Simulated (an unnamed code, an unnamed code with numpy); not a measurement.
# ZnO (zincite) under biaxial strain, [001] free, part 3 of 3

How do the gap, the valleys and the masses of ZnO (zincite) change in a film strained to its substrate, grown along [001]? The cell was relaxed beforehand at this level; its volume lies 0.8 % under that of the starting entry.

unnamed code; DFT r2SCAN, scalar-relativistic, plane waves, PAW; PAW set soft_1.

So far, gap on the ground-state mesh (eV): step 2 (tight relaxation) 1.23; step 8 (band edges, strain +0.5 %) 1.24; step 10 (band edges, strain -1 %) 1.22; step 12 (band edges, strain +1 %) 1.24; step 14 (band edges, strain -1.5 %) 1.22.

### 16. Band edges, strain +1.5 %

Input file input.yaml:

```yaml
crystal:
  lattice:
    - [3.2837374024, 0.0, 0.0]
    - [-1.6418687012, 2.8438000098, 0.0]
    - [0.0, 0.0, 5.1295544303]
  atoms:
    - { symbol: Zn, position: [0.3333333333, 0.6666666667, 0.4956676902] }
    - { symbol: Zn, position: [0.6666666667, 0.3333333333, -0.0043323098] }
    - { symbol: O, position: [0.6666666667, 0.3333333333, 0.3833423098] }
    - { symbol: O, position: [0.3333333333, 0.6666666667, 0.8833423098] }
kpoints:
  mp_grid: { grid: [9, 9, 4] }
hamiltonian:
  xc: r2scan
  pseudopotentials: { kind: paw, paw: { folder: soft_1 } }
scf:
  occupations: { method: gaussian, width: 0.01 }
  n_extra_bands: 10
output:
  eigenvalues: true
  eigenstates:
    kpoints:
      - [0.0, 0.0, 0.0]
      - [0.004180984, -0.002090492, 0.0]
      - [0.0, 0.003620839, 0.0]
      - [0.0, 0.0, 0.006531152]
      - [0.002956402, 0.001082118, 0.0]
      - [0.002956402, -0.004038521, 0.0]
      - [0.002956402, -0.001478201, 0.004618222]
      - [0.002956402, -0.001478201, -0.004618222]
      [... 98 more points cut here ...]
basis:
  ecutwfc: 600.0
checkpoint:
  read: start.run
  write: ck
  compress: false
  write_wavefunctions: false
  write_every: 100000
```

Launch:

```sh
$ dft run input.yaml --threads 4 --pin off --max-ram 9216MiB --backend cpu --events-out ev --progress --plain --runs-dir out
```

Numbers of over 12 decimals in the logs are rounded to 6 here.

What it wrote:

```text
[...]
Crystal: 4 atoms, lattice volume = 47.901 Å³
Basis set: ecut = 600 eV, 1641 PW (Γ), exchange–correlation on 108×108×180 points (64 copies of the dense FFT grid, shifted against one another)
Bands: 28, of which v1, the nominal top of the filled ones, is band 18 counted from 1 (17 counted from 0)
Symmetry: 12 space group operations
[...]
k-points: 36 of 324 (time reversal used)
[...]
--- Band table (eV; the first three rows and the last of 36) ---
  k-point 0: bands = [... 14 lower, 5.8830, 6.5963, 6.6877, 6.6877, 7.9341, 12.4051, 15.7388, 20.1083, ... 6 higher]
  k-point 1: bands = [... 14 lower, 6.0043, 6.0043, 6.5739, 6.5739, 9.0351, 11.9215, 16.1868, 20.1170, ... 6 higher]
  k-point 2: bands = [... 14 lower, 6.2928, 6.2928, 6.2928, 6.2928, 10.6436, 10.6436, 17.6594, 17.6594, ... 6 higher]
  k-point 35: bands = [... 14 lower, 3.9445, 3.9445, 5.5664, 5.5664, 15.2667, 15.2667, 15.4606, 15.4606, ... 6 higher]
[key lines of the parts left out:]
SCF converged after 3 iterations
Free energy (F): -7789.860133 eV
Fermi energy:    7.310936 eV
```

It took 18 s on 4 threads of Intel Xeon at 2.50GHz (Skylake/Cascade Lake), shared host; peak memory 0.51 GiB.

Principal masses from central differences at 0.008 and 0.03 1/Å; none where several bands meet, where no mass tensor could be fitted or where the gap at the point is too small for a parabola. Band extrema:

```csv
band,point,k1,k2,k3,valleys in the zone,degeneracy,E - E_VBM (eV),direct gap there (eV),m1 (m_e),m2 (m_e),m3 (m_e),DOS mass of one valley (m_e),conductivity mass (m_e),non-parabolicity (1/eV)
conduction,Γ,0,0,0,1,1,1.246,1.246,0.186,0.186,0.194,0.188,0.188,-
valence,Γ,0,0,0,1,2,0,1.246,-,-,-,-,-,-
```

The gap is 1.246 eV, +12 meV against the first member of the series.

### 17. Cell, strain -2 %

The cell differs from the one that the last finished run ended in (a 3.284 → 3.171 Å, b 3.284 → 3.171 Å, c 5.130 → 5.315 Å).

Input file input.yaml:

```yaml
crystal:
  lattice:
    - [3.1705050782, 0.0, 0.0]
    - [-1.5852525391, 2.7457379405, 0.0]
    - [0.0, 0.0, 5.3147341215]
  atoms:
    - { symbol: Zn, position: [0.3333333333, 0.6666666667, 0.4996591124] }
    - { symbol: Zn, position: [0.6666666667, 0.3333333333, -0.0003408876] }
    - { symbol: O, position: [0.6666666667, 0.3333333333, 0.3793508876] }
    - { symbol: O, position: [0.3333333333, 0.6666666667, 0.8793508876] }
kpoints:
  mp_grid: { grid: [9, 9, 4] }
hamiltonian:
  xc: r2scan
  pseudopotentials: { kind: paw, paw: { folder: soft_1 } }
scf:
  occupations: { method: gaussian, width: 0.02 }
output:
  forces: true
  stress: true
  eigenvalues: true
basis:
  ecutwfc: 600.0
relax:
  adjacent_minimum: "off"
  f_tol: 0.001
  max_steps: 60
```

What it wrote:

```text
[...]
Crystal: 4 atoms, lattice volume = 46.267 Å³
Basis set: ecut = 600 eV, 1533 PW (Γ), exchange–correlation on 108×108×180 points (64 copies of the dense FFT grid, shifted against one another)
Bands: 22, of which v1, the nominal top of the filled ones, is band 18 counted from 1 (17 counted from 0)
Symmetry: 12 space group operations
[...]
--- Relaxed structure (5 steps of the walk, 5 accepted, 0 SCFs on fresh bases) ---
  F+E_penalty+E_count = -7789.84792473 eV   max|allowed force component| = 1.679e-4 eV/Å
  atoms:
    - { symbol: Zn, position: [0.333333, 0.666667, 0.504838] }
    - { symbol: Zn, position: [0.666667, 0.333333, 0.00483844] }
    - { symbol: O, position: [0.666667, 0.333333, 0.374172] }
    - { symbol: O, position: [0.333333, 0.666667, 0.874172] }
[key lines of the parts left out:]
SCF converged after 2 iterations
Free energy (F): -7789.847925 eV
Fermi energy:    7.854383 eV
P = ⅓ Tr σ = 3.0467 GPa (30.467 kbar)
```

Elapsed: 66 s, on 4 threads; peak memory 0.5 GiB; 2.3 min of CPU time.

With a free strain of +1.99 %, built into this cell, the stress on the free axis is gone.

### 18. Band edges, strain -2 %

Input file input.yaml:

```yaml
crystal:
  lattice:
    - [3.1705050782, 0.0, 0.0]
    - [-1.5852525391, 2.7457379405, 0.0]
    - [0.0, 0.0, 5.3147341215]
  atoms:
    - { symbol: Zn, position: [0.3333333333, 0.6666666667, 0.5048384413] }
    - { symbol: Zn, position: [0.6666666667, 0.3333333333, 0.0048384413] }
    - { symbol: O, position: [0.6666666667, 0.3333333333, 0.3741715587] }
    - { symbol: O, position: [0.3333333333, 0.6666666667, 0.8741715587] }
kpoints:
  mp_grid: { grid: [9, 9, 4] }
hamiltonian:
  xc: r2scan
  pseudopotentials: { kind: paw, paw: { folder: soft_1 } }
scf:
  occupations: { method: gaussian, width: 0.01 }
  n_extra_bands: 10
output:
  eigenvalues: true
  eigenstates:
    kpoints:
      - [0.0, 0.0, 0.0]
      - [0.004036812, -0.002018406, 0.0]
      - [0.0, 0.003495982, 0.0]
      - [0.0, 0.0, 0.00676693]
      - [0.002854457, 0.001044804, 0.0]
      - [0.002854457, -0.003899261, 0.0]
      - [0.002854457, -0.001427229, 0.004784942]
      - [0.002854457, -0.001427229, -0.004784942]
      [... 98 more points cut here ...]
basis:
  ecutwfc: 600.0
checkpoint:
  read: start.run
  write: ck
  compress: false
  write_wavefunctions: false
  write_every: 100000
```

What it wrote:

```text
[...]
Crystal: 4 atoms, lattice volume = 46.267 Å³
Basis set: ecut = 600 eV, 1533 PW (Γ), exchange–correlation on 108×108×180 points (64 copies of the dense FFT grid, shifted against one another)
Bands: 28, of which v1, the nominal top of the filled ones, is band 18 counted from 1 (17 counted from 0)
Symmetry: 12 space group operations
[...]
k-points: 36 of 324 (time reversal used)
[...]
--- Band table (eV; the first three rows and the last of 36) ---
  k-point 0: bands = [... 14 lower, 6.4165, 7.1185, 7.2504, 7.2504, 8.4581, 13.3826, 15.8080, 21.5302, ... 6 higher]
  k-point 1: bands = [... 14 lower, 6.5405, 6.5405, 7.1302, 7.1302, 9.5498, 12.6516, 16.4669, 20.0468, ... 6 higher]
  k-point 2: bands = [... 14 lower, 6.8374, 6.8374, 6.8374, 6.8374, 11.1762, 11.1762, 17.9571, 17.9571, ... 6 higher]
  k-point 35: bands = [... 14 lower, 4.5232, 4.5232, 5.7627, 5.7627, 15.7007, 15.7007, 15.9195, 15.9195, ... 6 higher]
[key lines of the parts left out:]
SCF converged after 3 iterations
Free energy (F): -7789.847925 eV
Fermi energy:    7.854305 eV
```

Wall time 26 s (4 threads); peak memory 0.5 GiB; 69 s of CPU time.

Principal masses from central differences at 0.008 and 0.03 1/Å; none where several bands meet, where no mass tensor could be fitted or where the gap at the point is too small for a parabola. Band extrema:

```csv
band,point,k1,k2,k3,valleys in the zone,degeneracy,E - E_VBM (eV),direct gap there (eV),m1 (m_e),m2 (m_e),m3 (m_e),DOS mass of one valley (m_e),conductivity mass (m_e),non-parabolicity (1/eV)
conduction,Γ,0,0,0,1,1,1.208,1.208,0.179,0.195,0.195,0.19,0.189,-
valence,Γ,0,0,0,1,2,0,1.208,-,-,-,-,-,-
```

The gap is 1.208 eV, -27 meV against the first member of the series.

### 19. Cell, strain +2 %

The cell differs from the one that the last finished run ended in (a 3.171 → 3.300 Å, b 3.171 → 3.300 Å, c 5.315 → 5.100 Å).

Input file input.yaml:

```yaml
crystal:
  lattice:
    - [3.2999134487, 0.0, 0.0]
    - [-1.6499567243, 2.8578088769, 0.0]
    - [0.0, 0.0, 5.1003662092]
  atoms:
    - { symbol: Zn, position: [0.3333333333, 0.6666666667, 0.4996591124] }
    - { symbol: Zn, position: [0.6666666667, 0.3333333333, -0.0003408876] }
    - { symbol: O, position: [0.6666666667, 0.3333333333, 0.3793508876] }
    - { symbol: O, position: [0.3333333333, 0.6666666667, 0.8793508876] }
kpoints:
  mp_grid: { grid: [9, 9, 4] }
hamiltonian:
  xc: r2scan
  pseudopotentials: { kind: paw, paw: { folder: soft_1 } }
scf:
  occupations: { method: gaussian, width: 0.02 }
output:
  forces: true
  stress: true
  eigenvalues: true
basis:
  ecutwfc: 600.0
relax:
  adjacent_minimum: "off"
  f_tol: 0.001
  max_steps: 60
```

What it wrote:

```text
[...]
Crystal: 4 atoms, lattice volume = 48.099 Å³
Basis set: ecut = 600 eV, 1641 PW (Γ), exchange–correlation on 108×108×180 points (64 copies of the dense FFT grid, shifted against one another)
Bands: 22, of which v1, the nominal top of the filled ones, is band 18 counted from 1 (17 counted from 0)
Symmetry: 12 space group operations
[...]
--- Relaxed structure (5 steps of the walk, 5 accepted, 0 SCFs on fresh bases) ---
  F+E_penalty+E_count = -7789.84913498 eV   max|allowed force component| = 4.797e-4 eV/Å
  atoms:
    - { symbol: Zn, position: [0.333333, 0.666667, 0.494255] }
    - { symbol: Zn, position: [0.666667, 0.333333, -0.00574516] }
    - { symbol: O, position: [0.666667, 0.333333, 0.384755] }
    - { symbol: O, position: [0.333333, 0.666667, 0.884755] }
[key lines of the parts left out:]
SCF converged after 2 iterations
Free energy (F): -7789.849135 eV
Fermi energy:    7.243398 eV
P = ⅓ Tr σ = -2.8333 GPa (-28.333 kbar)
```

Elapsed: 56 s, on 4 threads; peak memory 0.5 GiB; 2.2 min of CPU time.

With a free strain of -2.12 %, built into this cell, the stress on the free axis is gone.

### 20. Band edges, strain +2 %

Input file input.yaml:

```yaml
crystal:
  lattice:
    - [3.2999134487, 0.0, 0.0]
    - [-1.6499567243, 2.8578088769, 0.0]
    - [0.0, 0.0, 5.1003662092]
  atoms:
    - { symbol: Zn, position: [0.3333333333, 0.6666666667, 0.4942548404] }
    - { symbol: Zn, position: [0.6666666667, 0.3333333333, -0.0057451596] }
    - { symbol: O, position: [0.6666666667, 0.3333333333, 0.3847551596] }
    - { symbol: O, position: [0.3333333333, 0.6666666667, 0.8847551596] }
kpoints:
  mp_grid: { grid: [9, 9, 4] }
hamiltonian:
  xc: r2scan
  pseudopotentials: { kind: paw, paw: { folder: soft_1 } }
scf:
  occupations: { method: gaussian, width: 0.01 }
  n_extra_bands: 10
output:
  eigenvalues: true
  eigenstates:
    kpoints:
      - [0.0, 0.0, 0.0]
      - [0.00420158, -0.00210079, 0.0]
      - [0.0, 0.003638675, 0.0]
      - [0.0, 0.0, 0.006493988]
      - [0.002970966, 0.001087449, 0.0]
      - [0.002970966, -0.004058415, 0.0]
      - [0.002970966, -0.001485483, 0.004591943]
      - [0.002970966, -0.001485483, -0.004591943]
      [... 98 more points cut here ...]
basis:
  ecutwfc: 600.0
checkpoint:
  read: start.run
  write: ck
  compress: false
  write_wavefunctions: false
  write_every: 100000
```

What it wrote:

```text
[...]
Crystal: 4 atoms, lattice volume = 48.099 Å³
Basis set: ecut = 600 eV, 1641 PW (Γ), exchange–correlation on 108×108×180 points (64 copies of the dense FFT grid, shifted against one another)
Bands: 28, of which v1, the nominal top of the filled ones, is band 18 counted from 1 (17 counted from 0)
Symmetry: 12 space group operations
[...]
k-points: 36 of 324 (time reversal used)
[...]
--- Band table (eV; the first three rows and the last of 36) ---
  k-point 0: bands = [... 14 lower, 5.8162, 6.5251, 6.6186, 6.6186, 7.8680, 12.2853, 15.7491, 19.9264, ... 6 higher]
  k-point 1: bands = [... 14 lower, 5.9376, 5.9376, 6.5057, 6.5057, 8.9751, 11.8343, 16.1705, 19.9316, ... 6 higher]
  k-point 2: bands = [... 14 lower, 6.2259, 6.2259, 6.2259, 6.2259, 10.5857, 10.5857, 17.6425, 17.6425, ... 6 higher]
  k-point 35: bands = [... 14 lower, 3.8754, 3.8754, 5.5574, 5.5574, 15.2114, 15.2114, 15.4077, 15.4077, ... 6 higher]
[key lines of the parts left out:]
SCF converged after 3 iterations
Free energy (F): -7789.849135 eV
Fermi energy:    7.243322 eV
```

The job ended after 22 s (4 threads; peak memory 0.51 GiB; 69 s of CPU time).

Principal masses from central differences at 0.008 and 0.03 1/Å; none where several bands meet, where no mass tensor could be fitted or where the gap at the point is too small for a parabola. Band extrema:

```csv
band,point,k1,k2,k3,valleys in the zone,degeneracy,E - E_VBM (eV),direct gap there (eV),m1 (m_e),m2 (m_e),m3 (m_e),DOS mass of one valley (m_e),conductivity mass (m_e),non-parabolicity (1/eV)
conduction,Γ,0,0,0,1,1,1.25,1.25,0.184,0.184,0.195,0.188,0.188,-
valence,Γ,0,0,0,1,2,0,1.25,-,-,-,-,-,-
```

The gap is 1.250 eV, +15 meV against the first member of the series.

### 21. The series

This step: DFT r2SCAN, scalar-relativistic, plane waves, PAW; PAW set soft_1 (unnamed code with numpy post-processing).

In-plane strain imposed, axis 001 free. Series, by row:

```csv
imposed strain,strain of the first free axis,strain of the second free axis,pressure (GPa),volume (Å³/atom),gap (eV),VBM,CBM,electron conductivity mass (m_e),hole conductivity mass (m_e),next valence level below the top (eV)
-0.02,0.01995,-,3.05,11.57,1.208,Γ,Γ,0.189,1.98,-
-0.015,0.01502,-,2.28,11.63,1.216,Γ,Γ,0.189,1.97,0.1196
-0.01,0.01011,-,1.5,11.69,1.223,Γ,Γ,0.189,1.97,0.1097
-0.005,0.0051,-,0.74,11.75,1.229,Γ,Γ,0.189,1.96,0.1022
0,0,-,0,11.81,1.235,Γ,Γ,0.188,1.96,-
0.005,-0.0051,-,-0.74,11.87,1.239,Γ,Γ,0.187,1.96,0.0936
0.01,-0.01037,-,-1.46,11.92,1.243,Γ,Γ,0.189,1.98,0.0919
0.015,-0.01559,-,-2.17,11.97,1.246,Γ,Γ,0.188,1.98,0.0914
0.02,-0.02119,-,-2.83,12.03,1.25,Γ,Γ,0.188,1.98,0.0935
```

### 22. Outcome

| Quantity | Value |
| --- | --- |
| strain -2 % | gap 1.208 eV, electron conductivity mass 0.189 mₑ |
| strain -1.5 % | gap 1.216 eV, electron conductivity mass 0.189 mₑ |
| strain -1 % | gap 1.223 eV, electron conductivity mass 0.189 mₑ |
| strain -0.5 % | gap 1.229 eV, electron conductivity mass 0.189 mₑ |
| strain +0 % | gap 1.235 eV, electron conductivity mass 0.188 mₑ |
| strain +0.5 % | gap 1.239 eV, electron conductivity mass 0.187 mₑ |
| strain +1 % | gap 1.243 eV, electron conductivity mass 0.189 mₑ |
| strain +1.5 % | gap 1.246 eV, electron conductivity mass 0.188 mₑ |
| strain +2 % | gap 1.250 eV, electron conductivity mass 0.188 mₑ |

**Reading.** Under compression the gap changes by -13 meV for each per cent of compression (line through 5 points, worst residual 1 meV). Under tension the gap changes by +7 meV for each per cent of tension (line through 5 points, worst residual 1 meV). At small strain the free axis responds with -1.02 times the imposed strain, which is −2C13/C33 for this axis. The structure type is kept, and no dislocations or phase changes relieve the strain. Valleys keep the names that they have in the unstrained crystal. Masses in the series are curvatures where the edge is a single band and thermal averages where it is degenerate or crowded, so they are not all alike in kind. Semilocal functionals usually give gaps that are too small, and light masses that are too light along with them. The PAW files were made for PBE, whichever functional acts on the valence electrons.

[Launcher and loader lines and one remark on files are left out of these logs.]

[Logs are printed without paths, hosts, clocks, repeated set-up lines and the standing remarks that a program may print on its own settings, such as how far it seeks lower states.]

[Hosts, paths, dates, database ids (printed as entryN), source tags and the programs' standing remarks are cut or masked in the printed files.]
